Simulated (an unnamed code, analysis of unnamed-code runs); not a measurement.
# Can an added hole hop between S atoms in MgS (Fm-3m)?

Aim: the energy barrier that a trapped hole meets when it moves from one S atom to another one nearby in MgS (Fm-3m). The model is a cell of 54 host atoms.

Main program and level: unnamed code; plane-wave PAW DFT, PBEsol+U; relaxation of all atoms of a supercell at fixed charge in a uniform background; PAW set soft_1.

Most raw output is cut from this account.

In doubt: warnings of the run leave room for a lower electronic state (step 4), so energies may not be the lowest and differences between runs may mislead.

### Step 1. Starting point

The cell holds 54 atoms: 27 Mg and 27 S. Cell: a = 10.992 Å, b = 10.992 Å, c = 10.992 Å, α = 60.0°, β = 60.0°, γ = 60.0°. It derives from MgS (space group Fm-3m). Nearest the centre at fractional (0.333, 0.500, 0.667): Mg35 at 1.83 Å, S28 at 1.83 Å, S12 at 1.83 Å, Mg29 at 1.83 Å, S30 at 3.17 Å, S16 at 3.17 Å, Mg47 at 3.17 Å, S24 at 3.17 Å.

Hubbard terms: S p 8.0 eV. They were chosen, not fitted, to curb self-interaction in the shells named, the trial site's among them. The two sites are S28 and S12. The cell's shortest repeat is 11.0 Å.

### Step 2. The cell without the carrier

The neutral cell is relaxed first, from small random displacements, so that bond lengths and moments with the carrier can be set beside those of a relaxed cell without it.

Input file neutral.relax/input.yaml:

```yaml
crystal:
  lattice:
    - [0.0, 7.7725396, 7.7725396]
    - [7.7725396, 0.0, 7.7725396]
    - [7.7725396, 7.7725396, 0.0]
  atoms:
    - { symbol: Mg, position: [0.0, 0.0, 0.0] }
    - { symbol: S, position: [0.166667, 0.166667, 0.166667] }
    - { symbol: Mg, position: [0.0, 0.0, 0.333333] }
    - { symbol: S, position: [0.166667, 0.166667, 0.5] }
    - { symbol: Mg, position: [0.0, 0.0, 0.666667] }
    - { symbol: S, position: [0.166667, 0.166667, 0.833333] }
    - { symbol: Mg, position: [0.0, 0.333333, 0.0] }
    - { symbol: S, position: [0.166667, 0.5, 0.166667] }
[... 42 atom lines left out ...]
    - { symbol: Mg, position: [0.666667, 0.666667, 0.333333] }
    - { symbol: S, position: [0.833333, 0.833333, 0.5] }
    - { symbol: Mg, position: [0.666667, 0.666667, 0.666667] }
    - { symbol: S, position: [0.833333, 0.833333, 0.833333] }
basis:
  ecutwfc: 420
  xc_grid: 2
hamiltonian:
  xc: pbesol
  hubbard:
    sites: [{ species: S, l: p, u_eff: 8.0 }]
    projectors: ortho-atomic
  pseudopotentials: { kind: paw, paw: { folder: soft_1 }, xc_functional: pbe }
kpoints:
  mp_grid: { grid: [1, 1, 1] }
scf:
  occupations: { method: fermi_dirac, width: 0.01 }
  max_iter: 120
  lower_state_search: "off"
output:
  forces: true
relax:
  f_tol: 0.02
  max_steps: 70
  random_displacement: { amplitude: 0.04, seed: 9947 }
checkpoint:
  write: "../neutral.relax.run"
  compress: false
  write_wavefunctions: true
  write_every: 100000
```

Command:

```bash
> dft run input.yaml --threads 4 --pin off --max-ram 9420MiB --backend cpu --events-out ev --progress --plain --runs-dir out
```

Wall time 27 s (4 threads of Arm Neoverse V1, shared host); peak memory 1.1 GiB.

The largest displacement from an ideal site is 0.002 Å.

### Step 3. The hole on the first site

The nearest neighbour or neighbours of the site start displaced and the site's starting moment is changed by the carrier's spin, since a carrier doesn't trap itself in the undistorted lattice.

Input file A.relax/input.yaml:

```yaml
crystal:
  lattice:
    - [0.0, 7.7725396, 7.7725396]
    - [7.7725396, 0.0, 7.7725396]
    - [7.7725396, 7.7725396, 0.0]
  atoms:
    - { symbol: Mg, position: [-1.4e-05, -0.000127, 0.000189] }
    - { symbol: S, position: [0.166715, 0.166395, 0.166928] }
    - { symbol: Mg, position: [0.0001, -0.00034, 0.333547] }
    - { symbol: S, position: [0.166587, 0.166457, 0.500281] }
    - { symbol: Mg, position: [-3.7e-05, -0.000189, 0.667028] }
    - { symbol: S, position: [0.166629, 0.166494, 0.833571] }
    - { symbol: Mg, position: [-0.000101, 0.333291, 0.000278] }
    - { symbol: S, position: [0.16674, 0.499784, 0.166881] }
[... 42 atom lines left out ...]
    - { symbol: Mg, position: [0.679478, 0.679455, 0.320685] }
    - { symbol: S, position: [0.833282, 0.833071, 0.500333] }
    - { symbol: Mg, position: [0.666738, 0.66642, 0.666904] }
    - { symbol: S, position: [0.833226, 0.833115, 0.833696] }
total_charge: 1
basis:
  ecutwfc: 420
  xc_grid: 2
hamiltonian:
  xc: pbesol
  hubbard:
    sites: [{ species: S, l: p, u_eff: 8.0 }]
    projectors: ortho-atomic
  pseudopotentials: { kind: paw, paw: { folder: soft_1 }, xc_functional: pbe }
kpoints:
  mp_grid: { grid: [1, 1, 1] }
magnetization:
  spin_polarized: true
  initial_magnetization: 1
  spin_locking: { lock_magnetization: hard }
scf:
  occupations: { method: fermi_dirac, width: 0.01 }
  max_iter: 120
  lower_state_search: "off"
output:
  forces: true
relax:
  f_tol: 0.015
  max_steps: 70
  escape_saddle: false
checkpoint:
  write: "../A.relax.run"
  compress: false
  write_wavefunctions: true
  write_every: 100000
```

The job ended after 2.4 min (4 threads; peak memory 1.6 GiB).

Step by step:

```tsv
step	energy less that of the first step (eV)	largest force component (eV/Å)
1	0.0000	0.5410
2	-0.1300	0.2317
3	-0.1724	0.1198
4	-0.1872	0.0377
5	-0.1891	0.0196
6	-0.1877	0.0777
7	-0.1899	0.0061
```

Relaxation step 6 was tried and not accepted.

The atoms that moved most (Å):

```tsv
atom	dx	dy	dz	length
Mg29	0.002	0.001	-0.093	0.093
Mg51	-0.001	-0.001	0.092	0.092
Mg45	0.090	-0.001	0.000	0.090
Mg35	-0.089	-0.002	-0.001	0.089
Mg47	0.000	-0.089	-0.001	0.089
Mg33	-0.001	0.088	0.002	0.088
S50	0.000	-0.001	0.085	0.085
S6	0.001	0.001	-0.085	0.085
```

The moves above count from the input, in which the site's nearest neighbours were already displaced; the distances below compare with the cell without the carrier.

Distances from S28 without and with the hole:

```tsv
atom	without (Å)	with (Å)
Mg33	2.59	2.70
Mg47	2.59	2.70
Mg45	2.59	2.70
Mg51	2.59	2.88
Mg35	2.59	2.70
Mg29	2.59	2.88
```

The largest changes of the moments are 0.66 μB on S28, 0.01 μB on S10 and 0.01 μB on S46. The largest part sits on the chosen site.

### Step 4. The hole on the second site

The same start is made on the second site, to get the end of the hop.

Input file B.relax/input.yaml:

```yaml
crystal:
  lattice:
    - [0.0, 7.7725396, 7.7725396]
    - [7.7725396, 0.0, 7.7725396]
    - [7.7725396, 7.7725396, 0.0]
  atoms:
    - { symbol: Mg, position: [-1.4e-05, -0.000127, 0.000189] }
    - { symbol: S, position: [0.166715, 0.166395, 0.166928] }
[... 9 atom lines left out ...]
    - { symbol: S, position: [0.166663, 0.499779, 0.833582], spin: 1.0 }
[... 3 atom lines left out ...]
    - { symbol: S, position: [0.166642, 0.833093, 0.500374] }
[... 11 atom lines left out ...]
    - { symbol: S, position: [0.500035, 0.499787, 0.500255] }
    - { symbol: Mg, position: [0.346219, 0.320148, 0.654134] }
[... 3 atom lines left out ...]
    - { symbol: Mg, position: [0.333388, 0.666291, 0.333836] }
[... 1 atom line left out ...]
    - { symbol: Mg, position: [0.346269, 0.679207, 0.654236] }
[... 18 atom lines left out ...]
    - { symbol: S, position: [0.833226, 0.833115, 0.833696] }
total_charge: 1
basis:
  ecutwfc: 420
  xc_grid: 2
hamiltonian:
  xc: pbesol
  hubbard:
    sites: [{ species: S, l: p, u_eff: 8.0 }]
    projectors: ortho-atomic
  pseudopotentials: { kind: paw, paw: { folder: soft_1 }, xc_functional: pbe }
kpoints:
  mp_grid: { grid: [1, 1, 1] }
magnetization:
  spin_polarized: true
  initial_magnetization: 1
  spin_locking: { lock_magnetization: hard }
scf:
  occupations: { method: fermi_dirac, width: 0.01 }
  max_iter: 120
  lower_state_search: "off"
output:
  forces: true
relax:
  f_tol: 0.015
  max_steps: 70
  escape_saddle: false
checkpoint:
  write: "../B.relax.run"
  compress: false
  write_wavefunctions: true
  write_every: 100000
```

Elapsed: 4.8 min, on 4 threads; peak memory 1.7 GiB.

Distances from S12 without and with the hole:

```tsv
atom	without (Å)	with (Å)
Mg7	2.59	2.70
Mg35	2.59	2.70
Mg17	2.59	2.88
Mg29	2.59	2.70
Mg13	2.59	2.70
Mg25	2.59	2.88
```

The largest changes of the moments are 0.66 μB on S12, 0.01 μB on S10 and 0.01 μB on S8. The largest part sits on the chosen site.

### Step 5. Points on the line between the two structures

All atoms move on the straight line between the two relaxed structures, 3.61 amu^1/2 Å long in mass-weighted terms. Each point starts from the state of the point before, once from either end, so that both localised states can be followed; the midpoint is also started with the carrier shared.

Input file A.x0500/input.yaml:

```yaml
crystal:
  lattice:
    - [0.0, 7.7725396, 7.7725396]
    - [7.7725396, 0.0, 7.7725396]
    - [7.7725396, 7.7725396, 0.0]
  atoms:
    - { symbol: Mg, position: [0.00054, -0.000175, -0.000337] }
    - { symbol: S, position: [0.167772, 0.167735, 0.165517] }
[... 7 atom lines left out ...]
    - { symbol: S, position: [0.166786, 0.499765, 0.502886] }
[... 1 atom line left out ...]
    - { symbol: S, position: [0.167926, 0.498581, 0.832351] }
[... 11 atom lines left out ...]
    - { symbol: S, position: [0.497537, 0.16893, 0.833591] }
[... 3 atom lines left out ...]
    - { symbol: S, position: [0.499315, 0.499754, 0.501008], spin: 1.0 }
    - { symbol: Mg, position: [0.327546, 0.319989, 0.673038] }
[... 5 atom lines left out ...]
    - { symbol: Mg, position: [0.33334, 0.673484, 0.66708] }
[... 18 atom lines left out ...]
    - { symbol: S, position: [0.83465, 0.831938, 0.832494] }
total_charge: 1
basis:
  ecutwfc: 420
  xc_grid: 2
hamiltonian:
  xc: pbesol
  hubbard:
    sites: [{ species: S, l: p, u_eff: 8.0 }]
    projectors: ortho-atomic
  pseudopotentials: { kind: paw, paw: { folder: soft_1 }, xc_functional: pbe }
kpoints:
  mp_grid: { grid: [1, 1, 1] }
magnetization:
  spin_polarized: true
  initial_magnetization: 1
  spin_locking: { lock_magnetization: hard }
scf:
  occupations: { method: fermi_dirac, width: 0.01 }
  max_iter: 120
  lower_state_search: "off"
output:
  forces: true
  eigenvalues: true
  eigenstates: { localisation: true }
  write_density: true
  write_potential: true
  volumetric_format: npy
checkpoint:
  read: "../A.x0375.run"
  write: "../A.x0500.run"
  compress: false
  write_wavefunctions: true
  write_every: 100000
```

It took 55 s on 4 threads; peak memory 1.6 GiB.

States next to the filling edge at the first k-point, on the run's own zero (eigenstates.tsv). The participation number counts the atoms that a state is spread over, of 54; bands count from 0.

```tsv
spin	band	energy (eV)	occupation	participation	largest share on	share
down	209	3.220	1.00	16.4	S12	0.19
down	210	3.253	1.00	14.6	S12	0.21
down	211	3.262	1.00	16.7	S12	0.18
down	212	3.543	1.00	24.0	S12	0.12
down	213	3.621	1.00	15.9	S12	0.18
down	214	3.660	1.00	11.5	S12	0.25
down	215	7.130	0.00	2.2	S28	0.66
down	216	9.959	0.00	15.5	Mg51	0.17
down	217	9.985	0.00	18.7	Mg47	0.13
down	218	10.097	0.00	26.9	Mg45	0.10
down	219	10.215	0.00	35.8	Mg33	0.05
up	210	3.199	1.00	14.8	S12	0.20
up	211	3.216	1.00	15.5	S12	0.19
up	212	3.258	1.00	16.6	S12	0.18
up	213	3.550	1.00	26.8	S12	0.10
up	214	3.613	1.00	15.8	S12	0.18
up	215	3.651	1.00	11.7	S12	0.25
up	216	9.744	0.00	11.4	Mg51	0.21
up	217	9.967	0.00	17.4	Mg47	0.13
up	218	10.037	0.00	24.8	Mg45	0.11
up	219	10.199	0.00	35.1	Mg21	0.05
up	220	10.213	0.00	35.8	Mg33	0.05
```

Under PBEsol+U (8 eV) at the zone centre alone, the highest filled state is spin down, spread over 12 of 54 atoms, and the lowest empty one, 3.47 eV above it, is spin down, spread over 2 of 54 atoms.

The largest moments in the atoms' spheres: S28 0.64, S12 0.02, S44 0.02, S46 0.01, S32 0.01, S10 0.01 μB.

Spin density in the ac plane at fractional y = 0.500, through the centre, with atoms of S within 0.45 Å of it.

Ten even steps from '0' (-0.01 e/Å³) to '9' (0.35 e/Å³), each cell a mean:
```
0000000000000000000000000000000
0000000000000000000000000000000
0000000000000000000000000000000
0000000000000000000000000000000
0000000000000000000000000000000
0000000000000000000000000000000
0000000000000000000000000000000
0000000000000000000000000000000
0000000000011100000000000000000
0000000000023420000000000000000
0000000000025971000000000000000
0000000000012661142100000000000
0000000000000110496200000000000
0000000000000000376310000000000
0000000000000000022210000000000
0000000000000000000000000000000
0000000000000000000000000000000
0000000000000000000000000000000
0000000000000000000000000000000
0000000000000000000000000000000
0000000000000000000000000000000
0000000000000000000000000000000
0000000000000000000000000000000
0000000000000000000000000000000
```
Columns run along a (11.0 Å), rows up along c (11.0 Å). Atoms in or near the plane, at fractional coordinates: S at (0.17, 0.17), S at (0.17, 0.50), S at (0.17, 0.83), S at (0.50, 0.17), S at (0.50, 0.50), S at (0.50, 0.83), S at (0.83, 0.17), S at (0.83, 0.50), S at (0.83, 0.83).

Electrostatic potential energy in the ac plane at fractional y = 0.500, through the centre, with atoms of S within 0.45 Å of it. With pseudopotentials it is smooth inside the atoms' cores, unlike the true potential.

Values in eV, 13 rows by 16 columns, each cell a mean:
```
 10   8   7  10  10  10   8   5   9   9   9   9   6   8  10  10
 10  -8 -26  -9  10  10   1 -28 -18   6  10   8 -20 -23  -1  10
 10   5 -21 -28   3  10   8 -15 -29  -7   9  10  -4 -25 -21   8
 10  10   8   3   8  10   9   9   4   6   9   9   9   6   4   9
 10   9  10  10  10   9   7   7   9   9   9   9   9  10   9   9
  9  -6 -19  -1   9   8  -1 -21  -9   7   9   7 -13 -13   6   9
 10  -2 -27 -27   4   9   3 -26 -31  -8   8   8 -15 -28 -17   8
  9   9   2  -7   5   9   8   4 -10  -3   7   9   8  -5  -5   8
 10   9  10  10   9  10   9   9   9   8   8   9   9  10   9  10
  9   2  -3   7   9   9   5  -6   3   9   9   8  -4  -1   9   9
 10  -8 -29 -20   7  10   3 -29 -26   0  10   8 -21 -28 -10   9
 10   8 -11 -21   3  10   9  -3 -21  -5   9   9   3 -17 -15   8
 10  10  10   9   9  10   9  10   9   9  10   9   9   9   8  10
```
Columns run along a (11.0 Å; values clipped at the 3rd and 97th percentile), rows up along c (11.0 Å). Atoms in or near the plane, at fractional coordinates: S at (0.17, 0.17), S at (0.17, 0.50), S at (0.17, 0.83), S at (0.50, 0.17), S at (0.50, 0.50), S at (0.50, 0.83), S at (0.83, 0.17), S at (0.83, 0.50), S at (0.83, 0.83).

Valence density in the ac plane at fractional y = 0.500, through the centre, with atoms of S within 0.45 Å of it. It is the smooth field of the valence electrons, not physical close to the nuclei.

Ten even steps from '_' (0.1 e/Å³) to '@' (1.1 e/Å³), each cell a mean:
```
____......______________........____________........__________
__..--++++==::________..--++**==::..________::==++++--..______
__::++@@@@@@**--______..==%%@@@@%%==..______--##@@@@%%++::____
__..==@@**==%%##--____..--%%%%--##%%==..____::**@@++==@@**::__
____::**@@**##@@++..____..==%%####@@**::______--##%%**@@%%==..
______::++##%%%%++::______..==##%%%%++::________::++%%@@##==..
________..::----::..__________::------..__________..::----::..
______________________________________________________________
__........________________......____________........__________
__::==****==::__________::==++==::..______..::==++++--..______
__::**@@@@@@##--..____..--##%%@@%%==..____..--##@@@@%%++::____
__..==@@**--%%##--______::####--##%%--..____::**@@==++@@++::__
____::++@@##%%@@++..____..==@@%%**%%++..____..--##%%**@@%%--..
______..==##%%%%++::______..==##%%##==::______..--**%%@@##--..
________..::----::..__________..::--::..__________..::----::..
______________________________________________________________
____......______________........____________........__________
__..--++++==::________..--++**++--..______..::==**++--..______
__::++@@@@@@**--..____..==%%@@@@%%==..____..--##@@@@%%++::____
__..==@@**==%%##--____..--%%%%--**%%==..____::**@@====@@**::__
____::**@@**##@@++..____..==%%####@@**::______--##%%**@@%%--..
______::++%%@@%%++::______..--**%%%%**::..______::++%%%%##--..
________..::----::..__________..------..__________..::----::..
______________________________________________________________
```
Columns run along a (11.0 Å), rows up along c (11.0 Å). Atoms in or near the plane, at fractional coordinates: S at (0.17, 0.17), S at (0.17, 0.50), S at (0.17, 0.83), S at (0.50, 0.17), S at (0.50, 0.50), S at (0.50, 0.83), S at (0.83, 0.17), S at (0.83, 0.50), S at (0.83, 0.83).

Free energies from the first end:

```tsv
started from	fraction	energy (eV)	moment change on S28 (μB)	on S12 (μB)
first site	0	0.000	0.66	0.01
first site	0.125	0.029	0.66	0.01
first site	0.25	0.115	0.65	0.01
first site	0.375	0.257	0.65	0.01
first site	0.5	0.450	0.64	0.02
first site	0.625	0.694	0.63	0.03
second site	0.875	0.030	0.00	0.66
second site	0.75	0.118	0.00	0.65
second site	0.625	0.264	0.00	0.64
second site	0.5	0.467	0.00	0.64
second site	0.375	0.723	0.02	0.63
shared	0.5	0.450	0.64	0.02
second site	1	0.000	0.00	0.66
```

### Step 6. What came out

- barrier forward: 0.46 eV
- barrier backward: 0.46 eV
- distance of the two sites without the carrier: 3.66 Å
- carrier at the midpoint: on one site

**Reading.** On this line the hole must cross about 0.46 eV to hop 3.66 Å; both ends have the same energy within 0.005 eV. The top lies between computed points: the barrier is read where straight lines through the two branches cross, near a fraction of 0.50. At the midpoint the lowest state found keeps the carrier on one site, so the two localised curves cross in a cusp. This suggests weak coupling and a hop slower than the barrier alone implies, though U itself penalises the shared state. The start with the carrier shared fell onto one site. With an assumed attempt frequency of 1e13 per second the rate at 300 K would be 2e+05 per second for this barrier, if every crossing succeeded. A straight line need not be the lowest path, so the true barrier at this U can be lower, or higher if the ends can still break their symmetry. No run compares the localised hole with one spread in the band, so its binding is unknown and the barrier may exceed it. The program's search for lower electronic states was switched off in all runs, so that each state is followed; none is shown to be the lowest at its structure. No image-charge correction is applied; it nearly cancels along the line while the charge stays localised. Keep in mind: sampling at the zone centre alone can move energies of charged and open-shell states by tenths of an eV or more in cells of this size; gap and trapping depend on the U chosen (S p 8.0 eV).

[Logs are printed without paths, hosts, clocks, repeated set-up lines and the standing remarks that a program may print on its own settings, such as how far it seeks lower states.]

[Hosts, paths, dates, database ids (printed as entryN), source tags and the programs' standing remarks are cut or masked in the printed files.]
